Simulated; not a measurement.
## Charge state +1 of Na_Zn in ZnS (F-43m)

Aim: the structure, spin and electronic states of Na_Zn in ZnS (F-43m) with charge +1. The model is a cell of 54 host atoms with 1 Zn taken out and 1 Na put in.

Program: an electronic-structure code. Level of theory: plane-wave PAW DFT, r2SCAN; relaxation and single points of a defect supercell at fixed charge in a uniform background. Results are calculated unless marked as measured.

## 1. The structure

The cell holds 54 atoms: 26 Zn, 27 S and 1 Na. Its edges and angles: a = 11.435 Å, b = 11.435 Å, c = 11.435 Å, α = 60.0°, β = 60.0°, γ = 60.0°. It derives from ZnS (space group F-43m). Nearest the centre at fractional (0.667, 0.333, 0.667): Na47 at 0.00 Å, S22 at 2.33 Å, S40 at 2.33 Å, S24 at 2.33 Å, S28 at 2.33 Å, Zn43 at 3.81 Å, Zn35 at 3.81 Å, Zn11 at 3.81 Å. The cell carries charge +1.

As a file:

```xyz
54
Lattice="0.0000 8.0855 8.0855 8.0855 0.0000 8.0855 8.0855 8.0855 0.0000" Properties=species:S:1:pos:R:3 pbc="T T T"
Zn    0.0000    0.0000    0.0000
S     4.0427    4.0427    4.0427
Zn    2.6952    2.6952    0.0000
S     6.7379    6.7379    4.0427
Zn    5.3903    5.3903    0.0000
S     9.4331    9.4331    4.0427
Zn    2.6952    0.0000    2.6952
S     6.7379    4.0427    6.7379
Zn    5.3903    2.6952    2.6952
S     9.4331    6.7379    6.7379
Zn    8.0855    5.3903    2.6952
S    12.1282    9.4331    6.7379
Zn    5.3903    0.0000    5.3903
S     9.4331    4.0427    9.4331
Zn    8.0855    2.6952    5.3903
S    12.1282    6.7379    9.4331
Zn   10.7806    5.3903    5.3903
S    14.8234    9.4331    9.4331
Zn    0.0000    2.6952    2.6952
S     4.0427    6.7379    6.7379
Zn    2.6952    5.3903    2.6952
S     6.7379    9.4331    6.7379
Zn    5.3903    8.0855    2.6952
S     9.4331   12.1282    6.7379
Zn    2.6952    2.6952    5.3903
S     6.7379    6.7379    9.4331
Zn    5.3903    5.3903    5.3903
S     9.4331    9.4331    9.4331
Zn    8.0855    8.0855    5.3903
S    12.1282   12.1282    9.4331
Zn    5.3903    2.6952    8.0855
S     9.4331    6.7379   12.1282
Zn    8.0855    5.3903    8.0855
S    12.1282    9.4331   12.1282
Zn   10.7806    8.0855    8.0855
S    14.8234   12.1282   12.1282
Zn    0.0000    5.3903    5.3903
S     4.0427    9.4331    9.4331
Zn    2.6952    8.0855    5.3903
S     6.7379   12.1282    9.4331
Zn    5.3903   10.7806    5.3903
S     9.4331   14.8234    9.4331
Zn    2.6952    5.3903    8.0855
S     6.7379    9.4331   12.1282
Zn    5.3903    8.0855    8.0855
S     9.4331   12.1282   12.1282
Na    8.0855   10.7806    8.0855
S    12.1282   14.8234   12.1282
Zn    5.3903    5.3903   10.7806
S     9.4331    9.4331   14.8234
Zn    8.0855    8.0855   10.7806
S    12.1282   12.1282   14.8234
Zn   10.7806   10.7806   10.7806
S    14.8234   14.8234   14.8234
```

Known beforehand: the electronic dielectric constant, 6.09, and the static one, 9.21, computed on the host (DFPT, PBEsol, on the r2SCAN cell), and a cell off the functional's own equilibrium shifts the ionic part.

The cell's shortest repeat is 11.4 Å.

## 2. Relaxing the atoms, r2SCAN

Each atom starts 0.05 Å or so off its site in a random direction: a symmetric start keeps its symmetry, and would miss off-centre moves and Jahn–Teller distortions. Forces are taken at one point at (¼, ¼, ¼). The cell holds 1 electron fewer than the neutral one, with a uniform background that keeps it neutral on the whole.

A first try with fixed occupations did not converge (81 cycles in all, 2.7 min). This run has a Fermi–Dirac width of 0.01 eV.

File qp1.relax_smeared/input.yaml:

```yaml
crystal:
  lattice:
    - [0.0, 2.69516123, 2.69516123]
    - [2.69516123, 0.0, 2.69516123]
    - [2.69516123, 2.69516123, 0.0]
  atoms:
    - { symbol: Zn, position: [0.0, 0.0, 0.0] }
    - { symbol: S, position: [0.75, 0.75, 0.75] }
  supercell: [3, 3, 3]
  defects: [{ substitution: { at: 46, symbol: Na } }]
total_charge: 1
basis:
  ecutwfc: 500
  xc_grid: 2
hamiltonian:
  xc: r2scan
  pseudopotentials: { kind: paw, paw: { folder: soft_1 } }
kpoints:
  mp_grid: { grid: [1, 1, 1], shift: [0.25, 0.25, 0.25] }
scf:
  occupations: { method: fermi_dirac, width: 0.01 }
  max_iter: 60
output:
  forces: true
  charged_corrections: { epsilon: 6.09, static_epsilon: 9.21 }
relax:
  f_tol: 0.02
  max_steps: 80
  random_displacement: { amplitude: 0.05, seed: 6581 }
checkpoint:
  write: "../qp1.relax_smeared.run"
  compress: false
  write_wavefunctions: true
  write_every: 100000
```

Launch:

```sh
> dft run input.yaml --threads 4 --pin off --max-ram 15073MiB --backend cpu --events-out ev --progress --plain --runs-dir out
```

Numbers of over 12 decimals in the logs are rounded to 6 here.

The log of the run:

```text
[... repeated set-up lines and file paths are left out, and long positions are rounded to six places ...]
Engine: dft, aarch64-unknown-linux-gnu
Pseudopotentials: kind: paw
Pseudopotential: Zn, paw, valence charge 12, recommended cutoff 500 eV (meta_gga), soft_1/Zn.paw
Pseudopotential: S, paw, valence charge 6, recommended cutoff 500 eV (meta_gga), soft_1/S.paw
Pseudopotential: Na, paw, valence charge 9, recommended cutoff 500 eV (meta_gga), soft_1/Na.paw
Functional definition: r2SCAN
  parameter k0 = 0.174
  parameter k1 = 0.065
  parameter a1 = 4.9479
  exchange = r2scan_x(k0 = k0, k1 = k1, a1 = a1)
  correlation = r2scan_c
Crystal: 54 atoms, lattice volume = 1057.178 Å³
Basis set: ecut = 500 eV, 26813 PW (Γ), exchange–correlation on 180×180×180 points (8 copies of the dense FFT grid, shifted against one another)
Bands: 295, of which v1, the nominal top of the filled ones, is band 241 counted from 1 (240 counted from 0)
Symmetry: 1 space group operations
k-points: 1
Non-local potential: Zn, projectors of the file, l = 0: 2, l = 1: 2, l = 2: 3, l = 3: 1
Non-local potential: S, projectors of the file, l = 0: 2, l = 1: 2, l = 2: 1
Non-local potential: Na, projectors of the file, l = 0: 3, l = 1: 2, l = 2: 1
PAW form: soft (Blöchl's): semilocal exchange-correlation on the pseudo side does not see the compensation charge
PAW frozen core: Zn, regenerated for the run's functional (the file was generated under x = pbe(κ = 0.804, μ = 0.219515), c = pbe(β = 0.066725))
PAW frozen core: S, regenerated for the run's functional (the file was generated under x = pbe(κ = 0.804, μ = 0.219515), c = pbe(β = 0.066725))
PAW frozen core: Na, regenerated for the run's functional (the file was generated under x = pbe(κ = 0.804, μ = 0.219515), c = pbe(β = 0.066725))
PAW one-centre angular grid: Zn, 590 points (default); XC on 160 Gauss nodes
PAW one-centre angular grid: S, 302 points (default); XC on 160 Gauss nodes
PAW one-centre angular grid: Na, 302 points (default); XC on 317 of its mesh's 2451 points in the sphere
Initial density: superposition of atomic densities (chi_scale 0.1, normalization cell, long waves kept (reshape's long-wave potential 0.05 eV rms))
Initial wavefunctions: pseudopotential atomic-orbital guess
Functional: x = r2scan, c = r2scan; τ floored in thin density (d = 2e-4 eV/Å³)
SCF iter   1: F=—  HF=-112470.831924 eV  |F-HF|=—  |Δ(HF+E_count)|=         —  Δρ=6.15e-2  dr2=2.61e1  dr2_τ=4.15e-1  ethr=3.10e-3  ⟨swp⟩=7.0  Hψ=1318  notcnv=0  defer=33
preconditioner: auto → Resta (q_TF=auto, 2.394 Å⁻¹)  ε∞=5.4  [insulator: Δε(μ)=0.043 eV  Ē_g=11.876 eV  σ=0.010 eV  W_gap=0.79  n_scr=258 (ndim 8)  ℏωp=24.9 eV  f_vac=0.000  D(μ)=37.21/eV (n_scr^D=282)  ε∞_Penn≈5.4]
SCF iter   2: F=—  HF=-112466.454296 eV  |F-HF|=—  |Δ(HF+E_count)|=    4.38e0  Δρ=1.90e-2  dr2=4.32e0  dr2_τ=7.27e-2  ethr=3.10e-3  ⟨swp⟩=3.0  Hψ=597  notcnv=0  defer=44
SCF iter   3: F=—  HF=-112466.339953 eV  |F-HF|=—  |Δ(HF+E_count)|=   1.14e-1  Δρ=1.41e-2  dr2=2.00e0  dr2_τ=1.50e-2  ethr=8.96e-4  ⟨swp⟩=2.0  Hψ=590  notcnv=0  defer=44
SCF iter   4: F=—  HF=-112466.141985 eV  |F-HF|=—  |Δ(HF+E_count)|=   1.98e-1  Δρ=5.36e-3  dr2=3.10e-1  dr2_τ=2.95e-3  ethr=4.15e-4  ⟨swp⟩=5.0  Hψ=513  notcnv=0  defer=44
SCF iter   5: F=—  HF=-112466.150155 eV  |F-HF|=—  |Δ(HF+E_count)|=   8.17e-3  Δρ=1.94e-3  dr2=8.81e-2  dr2_τ=1.26e-3  ethr=6.42e-5  ⟨swp⟩=2.0  Hψ=563  notcnv=0  defer=44
SCF iter   6: F=—  HF=-112466.141439 eV  |F-HF|=—  |Δ(HF+E_count)|=   8.72e-3  Δρ=9.94e-4  dr2=2.22e-2  dr2_τ=2.11e-4  ethr=1.83e-5  ⟨swp⟩=4.0  Hψ=425  notcnv=0  defer=44
SCF iter   7: F=—  HF=-112466.141925 eV  |F-HF|=—  |Δ(HF+E_count)|=   4.85e-4  Δρ=7.91e-4  dr2=8.91e-3  dr2_τ=7.33e-5  ethr=4.60e-6  ⟨swp⟩=4.0  Hψ=480  notcnv=0  defer=44
SCF iter   8: F=—  HF=-112466.141223 eV  |F-HF|=—  |Δ(HF+E_count)|=   7.02e-4  Δρ=2.99e-4  dr2=2.81e-3  dr2_τ=3.65e-5  ethr=1.85e-6  ⟨swp⟩=2.0  Hψ=515  notcnv=0  defer=44
SCF iter   9: F=—  HF=-112466.140764 eV  |F-HF|=—  |Δ(HF+E_count)|=   4.59e-4  Δρ=1.33e-4  dr2=6.04e-4  dr2_τ=3.72e-6  ethr=5.83e-7  ⟨swp⟩=2.0  Hψ=466  notcnv=0  defer=44
SCF iter  10: F=—  HF=-112466.140794 eV  |F-HF|=—  |Δ(HF+E_count)|=   3.00e-5  Δρ=9.44e-5  dr2=2.59e-4  dr2_τ=2.81e-6  ethr=1.25e-7  ⟨swp⟩=2.0  Hψ=406  notcnv=0  defer=44
SCF iter  11: F=—  HF=-112466.140776 eV  |F-HF|=—  |Δ(HF+E_count)|=   1.83e-5  Δρ=9.23e-5  dr2=7.40e-5  dr2_τ=6.89e-7  ethr=5.38e-8  ⟨swp⟩=2.0  Hψ=462  notcnv=0  defer=44
SCF iter  12: F=—  HF=-112466.140755 eV  |F-HF|=—  |Δ(HF+E_count)|=   2.05e-5  Δρ=4.70e-5  dr2=2.36e-5  dr2_τ=2.30e-7  ethr=1.54e-8  ⟨swp⟩=2.0  Hψ=462  notcnv=0  defer=44
SCF iter  13: F=-112466.140750 eV  HF=-112466.140755 eV  |F-HF|=4.80e-6  |Δ(HF+E_count)|=   2.06e-7  Δρ=2.11e-5  dr2=6.57e-6  dr2_τ=8.70e-8  ethr=2.07e-9  ⟨swp⟩=5.0  Hψ=1032  notcnv=0
SCF 1 converged in 13 iterations: F = -112466.140750 eV  dr2 = 6.57e-6
  greatest PAW one-centre occupation: 1.002 electrons in one spin orbital (limit 2), on the Na atom at site 46 (counted from 0), in its partial waves of l = 0
relax step   1: F+E_penalty+E_count = -112466.14075049 eV  Δ(F+E_penalty+E_count) = +0.000e0 eV  max|allowed force component| = 1.944e0 eV/Å  Δτ_max = 0.0000 Å  (13 SCF iters, dr2 threshold 1.00e-5 eV, accepted)
[... the SCF cycles and remarks between the steps are left out from here to the last step ...]
relax step   2: F+E_penalty+E_count = -112467.28157828 eV  Δ(F+E_penalty+E_count) = -1.141e0 eV  max|allowed force component| = 8.486e-1 eV/Å  Δτ_max = 0.1528 Å  (11 SCF iters, dr2 threshold 1.00e-4 eV, accepted)
relax step   3: F+E_penalty+E_count = -112467.64210503 eV  Δ(F+E_penalty+E_count) = -3.605e-1 eV  max|allowed force component| = 9.908e-2 eV/Å  Δτ_max = 0.1257 Å  (13 SCF iters, dr2 threshold 4.50e-5 eV, accepted)
relax step   4: F+E_penalty+E_count = -112467.64698849 eV  Δ(F+E_penalty+E_count) = -4.883e-3 eV  max|allowed force component| = 1.821e-2 eV/Å  Δτ_max = 0.0224 Å  (15 SCF iters, dr2 threshold 6.14e-7 eV, accepted)
iter 1 solved again at ethr=7.85e-11 eV; its pass at ethr=3.10e-3 eV (dr2=3.78e-7 eV) is discarded
SCF iter   1: F=—  HF=-112467.646989 eV  |F-HF|=—  |Δ(HF+E_count)|=         —  Δρ=3.47e-6  dr2=3.79e-7  dr2_τ=1.08e-9  ethr=7.85e-11  ⟨swp⟩=1.0  Hψ=822  notcnv=0  defer=44
SCF iter   2: F=—  HF=-112467.646989 eV  |F-HF|=—  |Δ(HF+E_count)|=   1.06e-8  Δρ=3.20e-6  dr2=3.04e-7  dr2_τ=6.57e-10  ethr=7.85e-11  ⟨swp⟩=1.0  Hψ=251  notcnv=0  defer=44
SCF iter   3: F=—  HF=-112467.646989 eV  |F-HF|=—  |Δ(HF+E_count)|=   1.55e-8  Δρ=2.64e-6  dr2=1.96e-7  dr2_τ=7.66e-10  ethr=6.30e-11  ⟨swp⟩=2.0  Hψ=332  notcnv=0  defer=44
SCF iter   4: F=-112467.646989 eV  HF=-112467.646989 eV  |F-HF|=4.67e-8  |Δ(HF+E_count)|=   3.53e-8  Δρ=1.44e-6  dr2=5.53e-8  dr2_τ=3.26e-10  ethr=2.07e-11  ⟨swp⟩=3.0  Hψ=1001  notcnv=0
SCF 5 converged in 4 iterations: F = -112467.646989 eV  dr2 = 5.53e-8
relax step   5: F+E_penalty+E_count = -112467.64698872 eV  Δ(F+E_penalty+E_count) = -2.212e-7 eV  max|allowed force component| = 1.824e-2 eV/Å  Δτ_max = 0.0000 Å  (4 SCF iters, accepted)
NSCF: frozen V_eff on 1 k-points
the band table was solved once a step of the walk had ended and its energy, with any forces and stress, was formed, with the checks that follow a solve (1227 applications of the Hamiltonian). They found nothing against the state; [...]
iter 1 solved again at ethr=1.15e-11 eV; its pass at ethr=3.10e-3 eV (dr2=5.56e-8 eV) is discarded
SCF iter   1: F=—  HF=-112467.646989 eV  |F-HF|=—  |Δ(HF+E_count)|=         —  Δρ=1.43e-6  dr2=5.52e-8  dr2_τ=3.26e-10  ethr=1.15e-11  ⟨swp⟩=1.0  Hψ=821  notcnv=0
SCF iter   2: F=-112467.646989 eV  HF=-112467.646989 eV  |F-HF|=4.16e-8  |Δ(HF+E_count)|=  2.47e-10  Δρ=1.33e-6  dr2=4.48e-8  dr2_τ=1.00e-10  ethr=1.14e-11  ⟨swp⟩=4.0  Hψ=779  notcnv=0
SCF 6 converged in 2 iterations: F = -112467.646989 eV  dr2 = 4.48e-8
NSCF: frozen V_eff on 1 k-points
the band table was solved once a step of the walk had ended and its energy, with any forces and stress, was formed, with the checks that follow a solve (906 applications of the Hamiltonian). They found nothing against the state; [...]
SCF converged after 2 iterations
Free energy (F): -112467.646989 eV
Harris-Foulkes:  -112467.646989 eV  (|F-HF|=4.16e-8)
Internal energy: -112467.619266 eV  (E = F + TS)
E sigma→0 (E₀):  -112467.633127 eV
Entropy (-TS):   -0.027723 eV (-0.513 meV/atom)
Fermi energy:    5.499568 eV
--- Per-component energies (eV) ---
  E_band       = -283.580614
  E_kinetic    = 6766.144498
  E_local      = -60817.421273  (includes V_loc(G=0)·N_el)
  E_nonlocal   = 22682.553385
  E_hartree    = 23201.026813
  E_xc         = -4115.165295
  E_vxc        = -3784.901045  (∫ρ·V_xc dr)
  E_paw        = -66775.407930  (= ΣΔE_a)
  E_vpaw       = -11717.740258  (= ΣTr[D̂ρ^β])
  E_aug_tail   = 0.001750  (compensation charges beyond the density's cutoff)
  E_vtau       = 185.739238  (kinetic-family band-sum trace: ∫τ·v_τ [+ j·A + Jᵃ·Aᵃ] dr)
  E_ewald      = -33401.613206
  E_core_change = -7.738007  (= ΣΔE_core)
  E_smearing   = -0.027723  (= −TS)
  E_closure    = -0.000000  (closes the sum)
  E_deformation_potential = 11.909947  (in the stress; not in F)
  Σ components = -112467.646989   (vs F -112467.646989, Δ=0.00e0)
--- Forces (eV/Å), atoms counted from 1 ---
  atom   1  Zn     0.00122939     0.00136112     0.00125913
  atom   2  S      0.00237599    -0.01153294    -0.00396662
  [... 8 atoms left out ...]
  atom  11  Zn     0.00945160    -0.00107929     0.00354768
  [... 10 atoms left out ...]
  atom  22  S      0.01133388     0.01597007     0.00519297
  [... 1 atom left out ...]
  atom  24  S      0.00028875    -0.00225323    -0.01215228
  atom  25  Zn    -0.00727015    -0.00853002     0.00496556
  [... 2 atoms left out ...]
  atom  28  S     -0.00221904    -0.00776408    -0.00620328
  [... 6 atoms left out ...]
  atom  35  Zn    -0.00357746     0.00043241    -0.00766545
  [... 4 atoms left out ...]
  atom  40  S     -0.00661041    -0.00189557    -0.00491820
  [... 2 atoms left out ...]
  atom  43  Zn     0.00400704     0.00209300     0.01504881
  [... 3 atoms left out ...]
  atom  47  Na     0.00293684     0.00432938     0.00608044
  [... 5 atoms left out ...]
  atom  53  Zn     0.00179986     0.01018883     0.00504361
  [... 1 atom left out ...]
  max |Σ_I F_I| component: 3.77e-3 eV/Å
--- Charged-cell corrections in eV (Makov–Payne, q = +1.000 e, ε = 9.210) ---
  F (periodic)     = -112467.646989  (uncorrected; the corrections below are reported, never added to it)
  E_corr1          = +0.221642  (monopole, q²α_M/2εL)
  F Makov-Payne    = -112467.425347  (F + E_corr1; no measured alignment; for a localised charge, not one spread in a band: unchecked)
  no potential alignment in this run, which stands beside a crystal: run the host's input off dft write-host-input, and read the two finished runs by dft place-levels (neither reads a slab, a wire or a sheet, whose cell leaves a vacuum)
--- Band table (eV) ---
  k-point 0: bands = ["-46.5555", "-17.0094", "-17.0093", "-17.0034", [... 287 left out ...] "12.6962", "12.8409", "12.8418", "12.9466"]
--- Relaxed structure (5 steps of the walk, 5 accepted, 0 SCFs on fresh bases) ---
  F+E_penalty+E_count = -112467.64698872 eV   max|allowed force component| = 1.824e-2 eV/Å
  atoms:
    - { symbol: Zn, position: [-3.7693411280158604e-5, -0.000220, -0.001158] }
    - { symbol: S, position: [0.251270, 0.249397, 0.249815] }
    [... 8 atoms left out ...]
    - { symbol: Zn, position: [0.003379, 0.332018, 0.665254] }
    [... 10 atoms left out ...]
    - { symbol: S, position: [0.577995, 0.243896, 0.576868] }
    [... 1 atom left out ...]
    - { symbol: S, position: [0.575238, 0.241153, 0.941763] }
    - { symbol: Zn, position: [0.331847, 0.332335, 0.000953] }
    [... 2 atoms left out ...]
    - { symbol: S, position: [0.575138, 0.609163, 0.574070] }
    [... 6 atoms left out ...]
    - { symbol: Zn, position: [0.331843, 0.667969, 0.665397] }
    [... 4 atoms left out ...]
    - { symbol: S, position: [0.943751, 0.240771, 0.573965] }
    [... 2 atoms left out ...]
    - { symbol: Zn, position: [0.666276, 0.331925, 0.002094] }
    [... 3 atoms left out ...]
    - { symbol: Na, position: [0.669436, 0.334790, 0.667455] }
    [... 5 atoms left out ...]
    - { symbol: Zn, position: [0.666188, 0.669013, 0.665285] }
    [... 1 atom left out ...]
```

It took 3.6 min on 4 threads of Arm Neoverse V1, shared host; peak memory 2.9 GiB.

The steps of the relaxation:

| step | energy less that of the first step (eV) | largest force component (eV/Å) |
| --- | --- | --- |
| 1 | 0.0000 | 1.9443 |
| 2 | -1.1408 | 0.8486 |
| 3 | -1.5014 | 0.0991 |
| 4 | -1.5062 | 0.0182 |
| 5 | -1.5062 | 0.0182 |

The atoms that moved most (Å, from the sites as typed, ahead of the random displacement, the mean shift of all atoms taken out):

| atom | dx | dy | dz | length |
| --- | --- | --- | --- | --- |
| S40 | -0.143 | 0.143 | 0.142 | 0.247 |
| S28 | 0.141 | -0.142 | 0.140 | 0.244 |
| S24 | 0.138 | 0.137 | -0.139 | 0.239 |
| S22 | -0.095 | -0.096 | -0.095 | 0.165 |
| Na47 | 0.025 | 0.028 | 0.032 | 0.050 |
| Zn11 | -0.015 | 0.015 | 0.014 | 0.026 |
| Zn53 | 0.015 | -0.016 | 0.013 | 0.025 |
| Zn43 | 0.013 | 0.013 | -0.017 | 0.025 |

The largest force component ends at 0.0182 eV/Å, within the tolerance of 0.02 eV/Å. The energy fell by 1.51 eV, counted from the randomly displaced start.

Neighbours of Na47 at the end:

| atom | distance (Å) |
| --- | --- |
| S22 | 2.548 |
| S24 | 2.562 |
| S40 | 2.562 |
| S28 | 2.562 |
| Zn11 | 3.790 |
| Zn53 | 3.791 |
| Zn43 | 3.792 |
| Zn9 | 3.828 |
| Zn51 | 3.829 |
| Zn5 | 3.832 |
| Zn35 | 3.835 |
| Zn37 | 3.836 |
| Zn25 | 3.837 |
| Zn45 | 3.855 |
| Zn41 | 3.856 |
| Zn29 | 3.860 |

[end of part 1 of 2]

[Logs are printed without paths, hosts, clocks, repeated set-up lines and the standing remarks that a program may print on its own settings, such as how far it seeks lower states.]

[Hosts, paths, dates, database ids (printed as entryN), source tags and the programs' standing remarks are cut or masked in the printed files.]

[A defect's name tells the site on which it was built; relaxed atoms can leave that site.]

[For some hosts the program warned that the k-mesh of the response run may be too coarse for force constants and the static dielectric constant; such warnings are not shown here.]
